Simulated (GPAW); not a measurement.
**Cost against accuracy in the optics of NaFeN**

Aim: to see which settings the spectrum of NaFeN depends on, and what each costs.

Program: GPAW 26.7.0. Level of theory: DFT, RPBE, plane-wave PAW (GPAW data sets), scalar-relativistic, RPA, optical limit. Results are calculated unless marked as measured.

**1. Starting point**

The structure is hexagonal, space group P6_3mc (No. 186). Conventional cell: a = 2.979 Å, b = 2.979 Å, c = 9.678 Å, α = 90.00°, β = 90.00°, γ = 120.00°. Fe has 3 N at 1.78 Å nearest. Na has 4 N at 2.55 to 2.95 Å and 3 Fe at 2.91 Å and 6 Na at 2.98 Å nearest. Nearest to N lie 3 Fe at 1.78 Å and 4 Na at 2.55 to 2.95 Å. Farther neighbours and most contacts between anions are not listed.

**2. Ground state**

First the ground state: is it a metal or has it a gap?

This step: DFT, RPBE, plane-wave PAW (GPAW data sets), scalar-relativistic, ground state (GPAW 26.7.0).

File gs.py:

```python
from ase import Atoms
from ase.dft.bandgap import bandgap
from gpaw import GPAW, PW, FermiDirac

atoms = Atoms(['Fe', 'Fe', 'Na', 'Na', 'N', 'N'],
              cell=[[2.979198686698, 0.000000000029, 0.000000000000],
                    [-1.489599343374, 2.580061745587, 0.000000000000],
                    [0.000000000000, 0.000000000000, 9.677590760000]],
              scaled_positions=[[0.000000000000, 0.000000000000, 0.018166370000],
                                [0.000000000000, 0.000000000000, 0.518166370000],
                                [0.333333333333, 0.666666666667, 0.260690160000],
                                [0.666666666667, 0.333333333333, 0.760690160000],
                                [0.666666666667, 0.333333333333, 0.065783470000],
                                [0.333333333333, 0.666666666667, 0.565783470000]],
              pbc=[True, True, True])
atoms.set_initial_magnetic_moments([3.0, 3.0, 0.0, 0.0, 0.0, 0.0])
atoms.calc = GPAW(mode=PW(400), xc='RPBE', kpts={'size': (9, 9, 3), 'gamma': True},
                  occupations=FermiDirac(0.05), maxiter=150, txt='gs.txt')
print('energy (eV)', atoms.get_potential_energy())
print('Fermi level (eV)', atoms.calc.get_fermi_level())
print('valence electrons', atoms.calc.get_number_of_electrons())
print('gap (eV)', bandgap(atoms.calc, output=None)[0])
print('direct gap (eV)', bandgap(atoms.calc, direct=True, output=None)[0])
print('moments', atoms.get_magnetic_moments().round(3).tolist())
atoms.calc.write('gs.gpw')
```

Launch:

```sh
OMP_NUM_THREADS=1 python gs.py
```

Numbers of over 12 decimals in the logs are rounded to 6 here.

What it wrote:

```text
__  _  _
 | _ |_)|_||  |
 |__||  | ||/\| - 26.7.0

Versions:
  Python: 3.12.14
  ASE:    3.29.0
  Numpy:  2.5.5
  Scipy:  1.18.1
  Libxc:  7.0.0

Input parameters:
  mode=PW(ecut=400.0),
  kpts=MonkhorstPack(size=(9, 9, 3), gamma=True),
  maxiter=150,
  occupations=Occupations(name='fermi-dirac', width=0.05, fixmagmom=False),
  xc=XC(name='RPBE')

Diagonalizing LCAO Hamiltonian
Converting LCAO to pw mode

           Na
[...]
|         31 |        21.218 |     0.000 |        21.219 |     0.000 |

Gap: 0.399 eV
Transition (v -> c):
  (s=0, k=11, n=19, [0.33, -0.11, 0.00]) -> (s=1, k=17, n=20, [0.33, 0.33, 0.33])
Direct/indirect transitions are different
Direct gap: 0.700 eV
Transition at: (s=0->1, k=16, n=19, [0.33, 0.33, 0.00])

--- standard output ---
energy (eV) -31.525851
Fermi level (eV) 6.161468
valence electrons 40.0
gap (eV) 0.399061
direct gap (eV) 0.700316
moments [-0.0, -0.0, 0.0, 0.0, 0.0, 0.0]
[key lines of the parts left out:]
Converged in 22 steps
Free energy:     -31.526470
dipole moment: (-7.272670, -12.597583, -22.144687)  # |e|*Ang
```

It took 83 s on 1 thread of Intel Xeon Platinum 8375C at 2.90GHz (Ice Lake), shared host; peak memory 0.2 GiB.

Read-outs, printed or worked out from the files:

```
energy                 : -31.53 eV
Fermi energy           : 6.161 eV
gap on the k-mesh      : 0.3991 eV
direct gap on the mesh : 0.7003 eV
electrons              : 40
```

There is a gap, 0.40 eV on this mesh (points off the mesh can give less), so no carriers' term is needed.

**3. Bands for the response**

At the fixed density, many empty bands are solved on the mesh of the response, since the spectrum sums over them.

This step: DFT, RPBE, plane-wave PAW (GPAW data sets), scalar-relativistic, bands at fixed density (GPAW 26.7.0).

File nscf.py:

```python
from ase.dft.bandgap import bandgap
from gpaw import GPAW, FermiDirac

calc = GPAW('gs.gpw').fixed_density(kpts={'size': (12, 12, 6), 'gamma': True}, nbands=52, convergence={'bands': 46},
                                    occupations=FermiDirac(0.001), txt='nscf.txt')
print('gap (eV)', bandgap(calc, output=None)[0])
print('direct gap (eV)', bandgap(calc, direct=True, output=None)[0])
print('top band over the Fermi level (eV)', min(calc.get_eigenvalues(kpt=k)[45] for k in range(len(calc.get_ibz_k_points()))) - calc.get_fermi_level())
calc.write('full.gpw', mode='all')
```

Launch:

```sh
OMP_NUM_THREADS=1 python nscf.py
```

What it wrote:

```text
Diagonalizing LCAO Hamiltonian
Converting LCAO to pw mode
convergence criteria:
- Maximum integral of absolute [eigenst]ate change: 4e-08 eV^2 / valence electron
maximum number of iterations: 150

SCF iterations
|iter     |      energy | eigst |  dens |  magmom |
|iter:   1||             | +2.60 |       |  +0.0003|
|iter:   2||             | +1.49 |       |  +0.0003|
|iter:   3||             | +0.39 |       |  +0.0003|
[...]
|iter:  14||             | -6.92 |       |  +0.0003|
|iter:  15||             | -7.26 |       |  +0.0003|
|iter:  16||             | -7.49c|       |  +0.0003|
SCF steps: 16
  __  _  _
 | _ |_)|_||  |
 |__||  | ||/\| - 26.7.0

Versions:
  Python: 3.12.14
  ASE:    3.29.0
  Numpy:  2.5.5
  Scipy:  1.18.1
  Libxc:  7.0.0

Input parameters:
  mode=PW(ecut=400.0),
  convergence={'bands': 46},
  gpts=array([14, 14, 45]),
  kpts=MonkhorstPack(size=(12, 12, 6), gamma=True),
  maxiter=150,
  nbands=52,
  occupations=Occupations(name='fermi-dirac', width=0.001, fixmagmom=False),
  parallel={},
  xc=XC(name='RPBE')

--- standard output ---
gap (eV) 0.350433
direct gap (eV) 0.697141
top band over the Fermi level (eV) 19.513186
```

The job ended after 3.8 min (1 thread; peak memory 0.45 GiB).

Read-outs, printed or worked out from the files:

- gap on the k-mesh: 0.3504 eV
- direct gap on the mesh: 0.6971 eV

**4. Dielectric function, RPA**

Transitions between filled and empty bands, summed over the zone, give the optical response, so mesh, band count and broadening shape it.

The induced potential is part of this response.

This step: DFT, RPBE, plane-wave PAW (GPAW data sets), scalar-relativistic, RPA, optical limit (GPAW 26.7.0).

File df.py:

```python
from gpaw.response.df import DielectricFunction

df = DielectricFunction('full.gpw', frequencies={'type': 'nonlinear', 'domega0': 0.03, 'omega2': 8},
                        ecut=50,
                        eta=0.1,
                        nbands=46,
                        txt='df.txt')
for direction in ['x', 'z']:
    df.get_dielectric_function(xc='RPA', direction=direction, filename=f'df_{direction}.csv')
```

Launch:

```sh
OMP_NUM_THREADS=1 python df.py
```

What it wrote:

```text
Using integrator: PointIntegrator
NonLinearFrequencyDescriptor(from 0.000 to 49.084 eV, 463 points)
Nonperiodic BCs:  [False False False]
Using integrator: PointIntegrator
NonLinearFrequencyDescriptor(from 0.000 to 49.084 eV, 463 points)
Nonperiodic BCs:  [False False False]

Calculating chi0 body with:
    Ground state adapter containing:
    Number of spins: 2
    Number of kpoints: 864
    Number of irreducible kpoints: 100
    Number of completely occupied states: 20
    Number of partially occupied states: 20

    Linear response parametrization:
    q_c: [0.0, 0.0, 0.0]
[...]
Calculating chi0 optical extensions with:
    Ground state adapter containing:
    Number of spins: 2
    Number of kpoints: 864
    Number of irreducible kpoints: 100
    Number of completely occupied states: 20
    Number of partially occupied states: 20

    Linear response parametrization:
    Number of frequency points: 463
    Planewave cutoff: 50.0
    Number of bands: 46
    Number of planewaves: 65
    Broadening (eta): 0.1
Integrating chi0 head and wings.

Symmetries of q_c:
    Direct symmetries (Uq -> q): 6
    Indirect symmetries (TUq -> q): 6
In total 12 allowed symmetries.

100 groups of equivalent kpoints. 88.425926% reduction.

Integral kind: spectral function wings
```

The job ended after 34 s (1 thread; peak memory 0.37 GiB).

Read-outs, printed or worked out from the files:

| Item | Value |
| --- | --- |
| electronic dielectric constant ε∞, mean over x, y and z (by symmetry where fewer were run) | 20.55 |

The Im ε has structure finer than the step of the table below, so its rows give means over 1 eV, whole bins alone (the curve runs from 0 to 19.4 eV). Peaks (eV: height): E ∥ x 1.7: 43.3; E ∥ z 2.5: 5.54, 4.2: 8.40, 7.0: 3.76.

Sum at mesh points, not converged in k; values under the direct gap are tails of Lorentzian lines. Table of Im ε by photon energy; means over each step:

| photon energy (eV) | E ∥ x | E ∥ z |
| --- | --- | --- |
| 1 | 18.3 | 0.505 |
| 2 | 32.4 | 2.61 |
| 3 | 11.6 | 3.01 |
| 4 | 4.53 | 5.75 |
| 5 | 2.74 | 4.08 |
| 6 | 3.13 | 1.64 |
| 7 | 2.78 | 3.18 |
| 8 | 2.39 | 2.57 |
| 9 | 1.01 | 1.36 |
| 10 | 0.698 | 0.876 |
| 11 | 1.11 | 0.874 |
| 12 | 1.22 | 0.685 |
| 13 | 0.873 | 0.662 |
| 14 | 0.759 | 0.607 |
| 15 | 1.04 | 0.531 |
| 16 | 1.05 | 0.607 |
| 17 | 0.937 | 0.738 |
| 18 | 0.630 | 0.759 |

**5. Broadening, 0.5 eV**

Only the lines' width or shape changes, not the transitions.

File df.py:

```python
from gpaw.response.df import DielectricFunction

df = DielectricFunction('full.gpw', frequencies={'type': 'nonlinear', 'domega0': 0.03, 'omega2': 8},
                        ecut=50,
                        eta=0.5,
                        nbands=46,
                        txt='df.txt')
for direction in ['x']:
    df.get_dielectric_function(xc='RPA', direction=direction, filename=f'df_{direction}.csv')
```

Launch:

```sh
OMP_NUM_THREADS=1 python df.py
```

What it wrote:

```text
Using integrator: PointIntegrator
NonLinearFrequencyDescriptor(from 0.000 to 49.084 eV, 463 points)
Nonperiodic BCs:  [False False False]
Using integrator: PointIntegrator
NonLinearFrequencyDescriptor(from 0.000 to 49.084 eV, 463 points)
Nonperiodic BCs:  [False False False]

Calculating chi0 body with:
    Ground state adapter containing:
    Number of spins: 2
    Number of kpoints: 864
    Number of irreducible kpoints: 100
    Number of completely occupied states: 20
    Number of partially occupied states: 20

    Linear response parametrization:
    q_c: [0.0, 0.0, 0.0]
[...]
Calculating chi0 optical extensions with:
    Ground state adapter containing:
    Number of spins: 2
    Number of kpoints: 864
    Number of irreducible kpoints: 100
    Number of completely occupied states: 20
    Number of partially occupied states: 20

    Linear response parametrization:
    Number of frequency points: 463
    Planewave cutoff: 50.0
    Number of bands: 46
    Number of planewaves: 65
    Broadening (eta): 0.5
Integrating chi0 head and wings.

Symmetries of q_c:
    Direct symmetries (Uq -> q): 6
    Indirect symmetries (TUq -> q): 6
In total 12 allowed symmetries.

100 groups of equivalent kpoints. 88.425926% reduction.

Integral kind: spectral function wings
```

The job ended after 34 s (1 thread; peak memory 0.38 GiB).

Read-outs, printed or worked out from the files:

| Item | Value |
| --- | --- |
| electronic dielectric constant ε∞ along x | 25.56 |

The runs together. The Im ε by photon energy; read off at these points:

```
photon energy (eV)  base run  broadening, 0.5 eV
              0.00         0                   0
              0.50      2.23                5.20
              1.00      13.4                14.2
              1.50      42.1                24.0
              1.70      43.3                25.0
              2.00      33.8                23.2
              2.50      21.3                17.4
              3.00     10.00                11.4
              3.50      5.67                7.36
              4.00      4.30                5.38
              4.50      3.21                4.17
              5.00      2.50                3.42
              5.50      2.34                3.17
              6.00      3.48                3.17
              6.50      2.55                2.85
              7.00      3.00                2.80
              7.50      3.40                2.78
              8.00      2.26                2.26
              8.50      1.31                1.65
              9.00      1.08                1.28
              9.50     0.738                1.05
             10.00     0.627               0.952
             10.50     0.903                1.02
             11.00      1.19                1.13
             11.50      1.14                1.18
             12.00      1.32                1.16
             12.50     0.881                1.03
             13.00     0.856               0.934
             13.50     0.789               0.866
             14.00     0.717               0.844
             14.50     0.791               0.897
             15.00      1.12               0.997
             15.50      1.24                1.05
             16.00      1.07               0.994
             16.50     0.944               0.923
             17.00     0.932               0.880
             17.50     0.865               0.794
             18.00     0.601               0.659
             18.50     0.500               0.562
             19.00     0.447               0.515
```

ε∞ along x goes from 28.1 to 25.6, at about the same cost with the bands' step included (this step alone took 34 s, against 34 s). The two runs hold different numbers of directions, so their times don't compare closely.

**6. A changed input**

In this try the input is made faulty on purpose, to show what that does.

df.py: that of step 5 with these lines changed.

```diff
@@ -4,4 +4,4 @@
                         ecut=50,
-                        eta=0.5,
-                        nbands=46,
+                        eta=0.1,
+                        nbands=106,
                         txt='df.txt')
```

Launch:

```sh
OMP_NUM_THREADS=1 python df.py
```

What it wrote:

```text

--- standard output ---
[traceback left out]
AssertionError: (106, 52)
```

Run time: 1.4 s. Hardware: 1 thread; peak memory 0.15 GiB.

The run ended with an error.

The fault put into the input: more bands than the ground-state file holds.

The base run's input doesn't have this fault.

**7. Scissors of 1.5 eV**

The gap is opened by hand; the transitions move up and the static response falls.

df.py: that of step 6 with these lines changed.

```diff
@@ -5,3 +5,4 @@
                         eta=0.1,
-                        nbands=106,
+                        nbands=46,
+                        eshift=1.5,
                         txt='df.txt')
```

Launch:

```sh
OMP_NUM_THREADS=1 python df.py
```

What it wrote:

```text
Using integrator: PointIntegrator
NonLinearFrequencyDescriptor(from 0.000 to 49.084 eV, 463 points)
Nonperiodic BCs:  [False False False]
Using integrator: PointIntegrator
NonLinearFrequencyDescriptor(from 0.000 to 49.084 eV, 463 points)
Nonperiodic BCs:  [False False False]

Calculating chi0 body with:
    Ground state adapter containing:
    Number of spins: 2
    Number of kpoints: 864
    Number of irreducible kpoints: 100
    Number of completely occupied states: 20
    Number of partially occupied states: 20

    Linear response parametrization:
    q_c: [0.0, 0.0, 0.0]
[...]
Calculating chi0 optical extensions with:
    Ground state adapter containing:
    Number of spins: 2
    Number of kpoints: 864
    Number of irreducible kpoints: 100
    Number of completely occupied states: 20
    Number of partially occupied states: 20

    Linear response parametrization:
    Number of frequency points: 463
    Planewave cutoff: 50.0
    Number of bands: 46
    Number of planewaves: 65
    Broadening (eta): 0.1
Integrating chi0 head and wings.

Symmetries of q_c:
    Direct symmetries (Uq -> q): 6
    Indirect symmetries (TUq -> q): 6
In total 12 allowed symmetries.

100 groups of equivalent kpoints. 88.425926% reduction.

Integral kind: spectral function wings
```

Wall time 37 s (1 thread); peak memory 0.38 GiB.

Numbers from this step:

* electronic dielectric constant ε∞ along x: 15.72
* main peak of Im epsilon, first axis: 3.188 eV

The runs together. Im ε against photon energy; read off at these points:

```
photon energy (eV)  base run  scissors of 1.5 eV
               0.0         0                   0
               1.0      13.4               0.338
               1.7      43.3                1.08
               2.0      33.8                2.62
               3.0     10.00                42.3
               3.2      8.13                43.1
               4.0      4.30                21.4
               5.0      2.50                5.73
               6.0      3.48                3.24
               7.0      3.00                2.37
               8.0      2.26                2.57
               9.0      1.08                3.41
              10.0     0.627                1.31
              11.0      1.19               0.745
              12.0      1.32               0.907
              13.0     0.856                1.14
              14.0     0.717               0.902
              15.0      1.12               0.790
              16.0      1.07               0.795
              17.0     0.932                1.24
              18.0     0.601               0.945
              19.0     0.447               0.860
```

ε∞ along x goes from 28.1 to 15.7, at about the same cost with the bands' step included (this step alone took 37 s, against 34 s). The two runs hold different numbers of directions, so their times don't compare closely.

[end of part 1 of 2]

[Machine, clock and banner lines and Python warnings are left out of the logs.]

[Logs are printed without paths, hosts, clocks, repeated set-up lines and the standing remarks that a program may print on its own settings, such as how far it seeks lower states.]

[Hosts, paths, dates, database ids (printed as entryN), source tags and the programs' standing remarks are cut or masked in the printed files.]
